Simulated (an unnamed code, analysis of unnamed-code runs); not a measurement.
# BN (F-43m): the host for defect calculations, part 2 of 2

Aim: the runs on the perfect crystal BN (F-43m) that a defect calculation needs first.

unnamed code; plane-wave PAW DFT, LDA; relaxation of the host's cell and atoms (the session's first sound run).

So far. Step 3 (Dielectric tensors of the host): The electronic dielectric tensor is isotropic, 4.61. The static dielectric tensor is isotropic, 6.79.

## (5) Self-consistent run

This step: plane-wave PAW DFT, LDA; single point of the defect-free supercell, a test of its k-points (unnamed code).

System of this step: BN (F-43m). The cell holds 216 atoms: 108 B and 108 N. Cell: a = 10.742 Å, b = 10.742 Å, c = 10.742 Å, α = 90.0°, β = 90.0°, γ = 90.0°.

pristine.sampling/input.yaml

```yaml
crystal:
  lattice:
    - [10.7416841745, 0.0, 0.0]
    - [0.0, 0.0, -10.7416841745]
    - [0.0, 10.7416841745, 0.0]
  atoms:
    - { symbol: B, position: [0.0, 0.0, 0.0] }
    - { symbol: B, position: [0.0, 0.1666666667, 0.1666666667] }
    - { symbol: B, position: [0.1666666667, 0.0, 0.1666666667] }
    - { symbol: B, position: [0.1666666667, 0.1666666667, 0.0] }
    - { symbol: "N", position: [0.0833333333, 0.0833333333, 0.25] }
    - { symbol: "N", position: [0.0833333333, 0.25, 0.0833333333] }
    - { symbol: "N", position: [0.25, 0.0833333333, 0.0833333333] }
    - { symbol: "N", position: [0.25, 0.25, 0.25] }
    - { symbol: B, position: [0.0, 0.0, 0.3333333333] }
    - { symbol: B, position: [0.0, 0.1666666667, 0.5] }
    - { symbol: B, position: [0.1666666667, 0.0, 0.5] }
    - { symbol: B, position: [0.1666666667, 0.1666666667, 0.3333333333] }
    - { symbol: "N", position: [0.0833333333, 0.0833333333, 0.5833333333] }
    - { symbol: "N", position: [0.0833333333, 0.25, 0.4166666667] }
    - { symbol: "N", position: [0.25, 0.0833333333, 0.4166666667] }
    - { symbol: "N", position: [0.25, 0.25, 0.5833333333] }
    - { symbol: B, position: [0.0, 0.0, 0.6666666667] }
    - { symbol: B, position: [0.0, 0.1666666667, 0.8333333333] }
    - { symbol: B, position: [0.1666666667, 0.0, 0.8333333333] }
    - { symbol: B, position: [0.1666666667, 0.1666666667, 0.6666666667] }
    - { symbol: "N", position: [0.0833333333, 0.0833333333, 0.9166666667] }
    - { symbol: "N", position: [0.0833333333, 0.25, 0.75] }
    - { symbol: "N", position: [0.25, 0.0833333333, 0.75] }
    - { symbol: "N", position: [0.25, 0.25, 0.9166666667] }
    - { symbol: B, position: [0.0, 0.3333333333, 0.0] }
    - { symbol: B, position: [0.0, 0.5, 0.1666666667] }
    - { symbol: B, position: [0.1666666667, 0.3333333333, 0.1666666667] }
    - { symbol: B, position: [0.1666666667, 0.5, 0.0] }
    - { symbol: "N", position: [0.0833333333, 0.4166666667, 0.25] }
    - { symbol: "N", position: [0.0833333333, 0.5833333333, 0.0833333333] }
    - { symbol: "N", position: [0.25, 0.4166666667, 0.0833333333] }
    - { symbol: "N", position: [0.25, 0.5833333333, 0.25] }
    - { symbol: B, position: [0.0, 0.3333333333, 0.3333333333] }
    - { symbol: B, position: [0.0, 0.5, 0.5] }
    - { symbol: B, position: [0.1666666667, 0.3333333333, 0.5] }
    - { symbol: B, position: [0.1666666667, 0.5, 0.3333333333] }
    - { symbol: "N", position: [0.0833333333, 0.4166666667, 0.5833333333] }
    - { symbol: "N", position: [0.0833333333, 0.5833333333, 0.4166666667] }
    - { symbol: "N", position: [0.25, 0.4166666667, 0.4166666667] }
    - { symbol: "N", position: [0.25, 0.5833333333, 0.5833333333] }
    - { symbol: B, position: [0.0, 0.3333333333, 0.6666666667] }
    - { symbol: B, position: [0.0, 0.5, 0.8333333333] }
    - { symbol: B, position: [0.1666666667, 0.3333333333, 0.8333333333] }
    - { symbol: B, position: [0.1666666667, 0.5, 0.6666666667] }
    - { symbol: "N", position: [0.0833333333, 0.4166666667, 0.9166666667] }
    - { symbol: "N", position: [0.0833333333, 0.5833333333, 0.75] }
    - { symbol: "N", position: [0.25, 0.4166666667, 0.75] }
    - { symbol: "N", position: [0.25, 0.5833333333, 0.9166666667] }
    - { symbol: B, position: [0.0, 0.6666666667, 0.0] }
    - { symbol: B, position: [0.0, 0.8333333333, 0.1666666667] }
    - { symbol: B, position: [0.1666666667, 0.6666666667, 0.1666666667] }
    - { symbol: B, position: [0.1666666667, 0.8333333333, 0.0] }
    - { symbol: "N", position: [0.0833333333, 0.75, 0.25] }
    - { symbol: "N", position: [0.0833333333, 0.9166666667, 0.0833333333] }
    - { symbol: "N", position: [0.25, 0.75, 0.0833333333] }
    - { symbol: "N", position: [0.25, 0.9166666667, 0.25] }
    - { symbol: B, position: [0.0, 0.6666666667, 0.3333333333] }
    - { symbol: B, position: [0.0, 0.8333333333, 0.5] }
    - { symbol: B, position: [0.1666666667, 0.6666666667, 0.5] }
    - { symbol: B, position: [0.1666666667, 0.8333333333, 0.3333333333] }
    - { symbol: "N", position: [0.0833333333, 0.75, 0.5833333333] }
    - { symbol: "N", position: [0.0833333333, 0.9166666667, 0.4166666667] }
    - { symbol: "N", position: [0.25, 0.75, 0.4166666667] }
    - { symbol: "N", position: [0.25, 0.9166666667, 0.5833333333] }
    - { symbol: B, position: [0.0, 0.6666666667, 0.6666666667] }
    - { symbol: B, position: [0.0, 0.8333333333, 0.8333333333] }
    - { symbol: B, position: [0.1666666667, 0.6666666667, 0.8333333333] }
    - { symbol: B, position: [0.1666666667, 0.8333333333, 0.6666666667] }
    - { symbol: "N", position: [0.0833333333, 0.75, 0.9166666667] }
    - { symbol: "N", position: [0.0833333333, 0.9166666667, 0.75] }
    - { symbol: "N", position: [0.25, 0.75, 0.75] }
    - { symbol: "N", position: [0.25, 0.9166666667, 0.9166666667] }
    - { symbol: B, position: [0.3333333333, 0.0, 0.0] }
    - { symbol: B, position: [0.3333333333, 0.1666666667, 0.1666666667] }
    - { symbol: B, position: [0.5, 0.0, 0.1666666667] }
    - { symbol: B, position: [0.5, 0.1666666667, 0.0] }
    - { symbol: "N", position: [0.4166666667, 0.0833333333, 0.25] }
    - { symbol: "N", position: [0.4166666667, 0.25, 0.0833333333] }
    - { symbol: "N", position: [0.5833333333, 0.0833333333, 0.0833333333] }
    - { symbol: "N", position: [0.5833333333, 0.25, 0.25] }
    - { symbol: B, position: [0.3333333333, 0.0, 0.3333333333] }
    - { symbol: B, position: [0.3333333333, 0.1666666667, 0.5] }
    - { symbol: B, position: [0.5, 0.0, 0.5] }
    - { symbol: B, position: [0.5, 0.1666666667, 0.3333333333] }
    - { symbol: "N", position: [0.4166666667, 0.0833333333, 0.5833333333] }
    - { symbol: "N", position: [0.4166666667, 0.25, 0.4166666667] }
    - { symbol: "N", position: [0.5833333333, 0.0833333333, 0.4166666667] }
    - { symbol: "N", position: [0.5833333333, 0.25, 0.5833333333] }
    - { symbol: B, position: [0.3333333333, 0.0, 0.6666666667] }
    - { symbol: B, position: [0.3333333333, 0.1666666667, 0.8333333333] }
    - { symbol: B, position: [0.5, 0.0, 0.8333333333] }
    - { symbol: B, position: [0.5, 0.1666666667, 0.6666666667] }
    - { symbol: "N", position: [0.4166666667, 0.0833333333, 0.9166666667] }
    - { symbol: "N", position: [0.4166666667, 0.25, 0.75] }
    - { symbol: "N", position: [0.5833333333, 0.0833333333, 0.75] }
    - { symbol: "N", position: [0.5833333333, 0.25, 0.9166666667] }
    - { symbol: B, position: [0.3333333333, 0.3333333333, 0.0] }
    - { symbol: B, position: [0.3333333333, 0.5, 0.1666666667] }
    - { symbol: B, position: [0.5, 0.3333333333, 0.1666666667] }
    - { symbol: B, position: [0.5, 0.5, 0.0] }
    - { symbol: "N", position: [0.4166666667, 0.4166666667, 0.25] }
    - { symbol: "N", position: [0.4166666667, 0.5833333333, 0.0833333333] }
    - { symbol: "N", position: [0.5833333333, 0.4166666667, 0.0833333333] }
    - { symbol: "N", position: [0.5833333333, 0.5833333333, 0.25] }
    - { symbol: B, position: [0.3333333333, 0.3333333333, 0.3333333333] }
    - { symbol: B, position: [0.3333333333, 0.5, 0.5] }
    - { symbol: B, position: [0.5, 0.3333333333, 0.5] }
    - { symbol: B, position: [0.5, 0.5, 0.3333333333] }
    - { symbol: "N", position: [0.4166666667, 0.4166666667, 0.5833333333] }
    - { symbol: "N", position: [0.4166666667, 0.5833333333, 0.4166666667] }
    - { symbol: "N", position: [0.5833333333, 0.4166666667, 0.4166666667] }
    - { symbol: "N", position: [0.5833333333, 0.5833333333, 0.5833333333] }
    - { symbol: B, position: [0.3333333333, 0.3333333333, 0.6666666667] }
    - { symbol: B, position: [0.3333333333, 0.5, 0.8333333333] }
    - { symbol: B, position: [0.5, 0.3333333333, 0.8333333333] }
    - { symbol: B, position: [0.5, 0.5, 0.6666666667] }
    - { symbol: "N", position: [0.4166666667, 0.4166666667, 0.9166666667] }
    - { symbol: "N", position: [0.4166666667, 0.5833333333, 0.75] }
    - { symbol: "N", position: [0.5833333333, 0.4166666667, 0.75] }
    - { symbol: "N", position: [0.5833333333, 0.5833333333, 0.9166666667] }
    - { symbol: B, position: [0.3333333333, 0.6666666667, 0.0] }
    - { symbol: B, position: [0.3333333333, 0.8333333333, 0.1666666667] }
    - { symbol: B, position: [0.5, 0.6666666667, 0.1666666667] }
    - { symbol: B, position: [0.5, 0.8333333333, 0.0] }
    - { symbol: "N", position: [0.4166666667, 0.75, 0.25] }
    - { symbol: "N", position: [0.4166666667, 0.9166666667, 0.0833333333] }
    - { symbol: "N", position: [0.5833333333, 0.75, 0.0833333333] }
    - { symbol: "N", position: [0.5833333333, 0.9166666667, 0.25] }
    - { symbol: B, position: [0.3333333333, 0.6666666667, 0.3333333333] }
    - { symbol: B, position: [0.3333333333, 0.8333333333, 0.5] }
    - { symbol: B, position: [0.5, 0.6666666667, 0.5] }
    - { symbol: B, position: [0.5, 0.8333333333, 0.3333333333] }
    - { symbol: "N", position: [0.4166666667, 0.75, 0.5833333333] }
    - { symbol: "N", position: [0.4166666667, 0.9166666667, 0.4166666667] }
    - { symbol: "N", position: [0.5833333333, 0.75, 0.4166666667] }
    - { symbol: "N", position: [0.5833333333, 0.9166666667, 0.5833333333] }
    - { symbol: B, position: [0.3333333333, 0.6666666667, 0.6666666667] }
    - { symbol: B, position: [0.3333333333, 0.8333333333, 0.8333333333] }
    - { symbol: B, position: [0.5, 0.6666666667, 0.8333333333] }
    - { symbol: B, position: [0.5, 0.8333333333, 0.6666666667] }
    - { symbol: "N", position: [0.4166666667, 0.75, 0.9166666667] }
    - { symbol: "N", position: [0.4166666667, 0.9166666667, 0.75] }
    - { symbol: "N", position: [0.5833333333, 0.75, 0.75] }
    - { symbol: "N", position: [0.5833333333, 0.9166666667, 0.9166666667] }
    - { symbol: B, position: [0.6666666667, 0.0, 0.0] }
    - { symbol: B, position: [0.6666666667, 0.1666666667, 0.1666666667] }
    - { symbol: B, position: [0.8333333333, 0.0, 0.1666666667] }
    - { symbol: B, position: [0.8333333333, 0.1666666667, 0.0] }
    - { symbol: "N", position: [0.75, 0.0833333333, 0.25] }
    - { symbol: "N", position: [0.75, 0.25, 0.0833333333] }
    - { symbol: "N", position: [0.9166666667, 0.0833333333, 0.0833333333] }
    - { symbol: "N", position: [0.9166666667, 0.25, 0.25] }
    - { symbol: B, position: [0.6666666667, 0.0, 0.3333333333] }
    - { symbol: B, position: [0.6666666667, 0.1666666667, 0.5] }
    - { symbol: B, position: [0.8333333333, 0.0, 0.5] }
    - { symbol: B, position: [0.8333333333, 0.1666666667, 0.3333333333] }
    - { symbol: "N", position: [0.75, 0.0833333333, 0.5833333333] }
    - { symbol: "N", position: [0.75, 0.25, 0.4166666667] }
    - { symbol: "N", position: [0.9166666667, 0.0833333333, 0.4166666667] }
    - { symbol: "N", position: [0.9166666667, 0.25, 0.5833333333] }
    - { symbol: B, position: [0.6666666667, 0.0, 0.6666666667] }
    - { symbol: B, position: [0.6666666667, 0.1666666667, 0.8333333333] }
    - { symbol: B, position: [0.8333333333, 0.0, 0.8333333333] }
    - { symbol: B, position: [0.8333333333, 0.1666666667, 0.6666666667] }
    - { symbol: "N", position: [0.75, 0.0833333333, 0.9166666667] }
    - { symbol: "N", position: [0.75, 0.25, 0.75] }
    - { symbol: "N", position: [0.9166666667, 0.0833333333, 0.75] }
    - { symbol: "N", position: [0.9166666667, 0.25, 0.9166666667] }
    - { symbol: B, position: [0.6666666667, 0.3333333333, 0.0] }
    - { symbol: B, position: [0.6666666667, 0.5, 0.1666666667] }
    - { symbol: B, position: [0.8333333333, 0.3333333333, 0.1666666667] }
    - { symbol: B, position: [0.8333333333, 0.5, 0.0] }
    - { symbol: "N", position: [0.75, 0.4166666667, 0.25] }
    - { symbol: "N", position: [0.75, 0.5833333333, 0.0833333333] }
    - { symbol: "N", position: [0.9166666667, 0.4166666667, 0.0833333333] }
    - { symbol: "N", position: [0.9166666667, 0.5833333333, 0.25] }
    - { symbol: B, position: [0.6666666667, 0.3333333333, 0.3333333333] }
    - { symbol: B, position: [0.6666666667, 0.5, 0.5] }
    - { symbol: B, position: [0.8333333333, 0.3333333333, 0.5] }
    - { symbol: B, position: [0.8333333333, 0.5, 0.3333333333] }
    - { symbol: "N", position: [0.75, 0.4166666667, 0.5833333333] }
    - { symbol: "N", position: [0.75, 0.5833333333, 0.4166666667] }
    - { symbol: "N", position: [0.9166666667, 0.4166666667, 0.4166666667] }
    - { symbol: "N", position: [0.9166666667, 0.5833333333, 0.5833333333] }
    - { symbol: B, position: [0.6666666667, 0.3333333333, 0.6666666667] }
    - { symbol: B, position: [0.6666666667, 0.5, 0.8333333333] }
    - { symbol: B, position: [0.8333333333, 0.3333333333, 0.8333333333] }
    - { symbol: B, position: [0.8333333333, 0.5, 0.6666666667] }
    - { symbol: "N", position: [0.75, 0.4166666667, 0.9166666667] }
    - { symbol: "N", position: [0.75, 0.5833333333, 0.75] }
    - { symbol: "N", position: [0.9166666667, 0.4166666667, 0.75] }
    - { symbol: "N", position: [0.9166666667, 0.5833333333, 0.9166666667] }
    - { symbol: B, position: [0.6666666667, 0.6666666667, 0.0] }
    - { symbol: B, position: [0.6666666667, 0.8333333333, 0.1666666667] }
    - { symbol: B, position: [0.8333333333, 0.6666666667, 0.1666666667] }
    - { symbol: B, position: [0.8333333333, 0.8333333333, 0.0] }
    - { symbol: "N", position: [0.75, 0.75, 0.25] }
    - { symbol: "N", position: [0.75, 0.9166666667, 0.0833333333] }
    - { symbol: "N", position: [0.9166666667, 0.75, 0.0833333333] }
    - { symbol: "N", position: [0.9166666667, 0.9166666667, 0.25] }
    - { symbol: B, position: [0.6666666667, 0.6666666667, 0.3333333333] }
    - { symbol: B, position: [0.6666666667, 0.8333333333, 0.5] }
    - { symbol: B, position: [0.8333333333, 0.6666666667, 0.5] }
    - { symbol: B, position: [0.8333333333, 0.8333333333, 0.3333333333] }
    - { symbol: "N", position: [0.75, 0.75, 0.5833333333] }
    - { symbol: "N", position: [0.75, 0.9166666667, 0.4166666667] }
    - { symbol: "N", position: [0.9166666667, 0.75, 0.4166666667] }
    - { symbol: "N", position: [0.9166666667, 0.9166666667, 0.5833333333] }
    - { symbol: B, position: [0.6666666667, 0.6666666667, 0.6666666667] }
    - { symbol: B, position: [0.6666666667, 0.8333333333, 0.8333333333] }
    - { symbol: B, position: [0.8333333333, 0.6666666667, 0.8333333333] }
    - { symbol: B, position: [0.8333333333, 0.8333333333, 0.6666666667] }
    - { symbol: "N", position: [0.75, 0.75, 0.9166666667] }
    - { symbol: "N", position: [0.75, 0.9166666667, 0.75] }
    - { symbol: "N", position: [0.9166666667, 0.75, 0.75] }
    - { symbol: "N", position: [0.9166666667, 0.9166666667, 0.9166666667] }
basis:
  ecutwfc: 420
  xc_grid: 2
hamiltonian:
  xc: lda
kpoints:
  mp_grid: { grid: [1, 1, 1] }
scf:
  occupations: { method: fermi_dirac, width: 0.01 }
  max_iter: 80
```

Started as:

```
$ dft run input.yaml --threads 12 --pin off --max-ram 56524MiB --backend cuda --events-out ev --progress --plain --runs-dir out
```

The log of the run:

```text
[...]
Crystal: 216 atoms, lattice volume = 1239.416 Å³
Basis set: ecut = 420 eV, 24207 PW (Γ), exchange–correlation on 144×144×144 points (8 copies of the dense FFT grid, shifted against one another)
Bands: 648, of which v1, the nominal top of the filled ones, is band 432 counted from 1 (431 counted from 0)
[...]
k-points: 1
[...]
SCF iter   2: F=—  HF=-56858.041472 eV  |F-HF|=—  |Δ(HF+E_count)|=   1.47e-1  Δρ=2.96e-3  dr2=4.40e-2  ethr=5.95e-5  ⟨swp⟩=2.0  Hψ=995  notcnv=0  defer=207
[...]
automatic band count: iteration 3 solves 500 bands in place of 648: the levels show a gap, and the empty bands left out lie too high to hold charge; the band table lists the bands solved (type scf.n_e [...]
[...]
SCF iter   5: F=—  HF=-56858.030771 eV  |F-HF|=—  |Δ(HF+E_count)|=   1.90e-3  Δρ=1.35e-5  dr2=8.73e-7  ethr=1.16e-10  ⟨swp⟩=2.0  Hψ=1377  notcnv=0
SCF iter   6: F=-56858.030772 eV  HF=-56858.030771 eV  |F-HF|=9.24e-10  |Δ(HF+E_count)|=   2.95e-7  Δρ=7.27e-7  dr2=2.53e-9  ethr=1.01e-10  ⟨swp⟩=1.0  Hψ=1377  notcnv=0
SCF 1 converged in 6 iterations: F = -56858.030772 eV  dr2 = 2.53e-9
[...]
SCF converged after 6 iterations
Free energy (F): -56858.030772 eV
[...]
Fermi energy:    13.590634 eV
[...]
```

It took 1.7 s on 1 × NVIDIA GB200 with 12 threads of Arm Neoverse V2, shared host; peak memory 1.2 GiB; 2.8 s of CPU time.

This step gave:

```yaml
energy_over_dense_mesh: 0.002672 eV/atom
```

## (6) Outcome

| Property | Result |
| --- | --- |
| primitive cell vectors, lengths | 2.532, 2.532, 2.532 Å |
| electronic dielectric constant | 4.61 |
| static dielectric constant | 6.79 |
| gap on the k-mesh of the response run (PBEsol) | 4.43 eV |
| energy an atom at the zone centre alone less that on the dense mesh | 0.003 eV |

**Reading.** Step 2: The cell shrank by 2.1 % in volume. The k-mesh can miss the band edges, so this gap is an upper bound at this level. All at zero temperature.

[Logs are printed without paths, hosts, clocks, repeated set-up lines and the standing remarks that a program may print on its own settings, such as how far it seeks lower states.]

[Hosts, paths, dates, database ids (printed as entryN), source tags and the programs' standing remarks are cut or masked in the printed files.]

[Runs of the host that timed out are not shown.]

[For some hosts the program warned that the k-mesh of the response run may be too coarse for force constants and the static dielectric constant; such warnings are not always shown.]
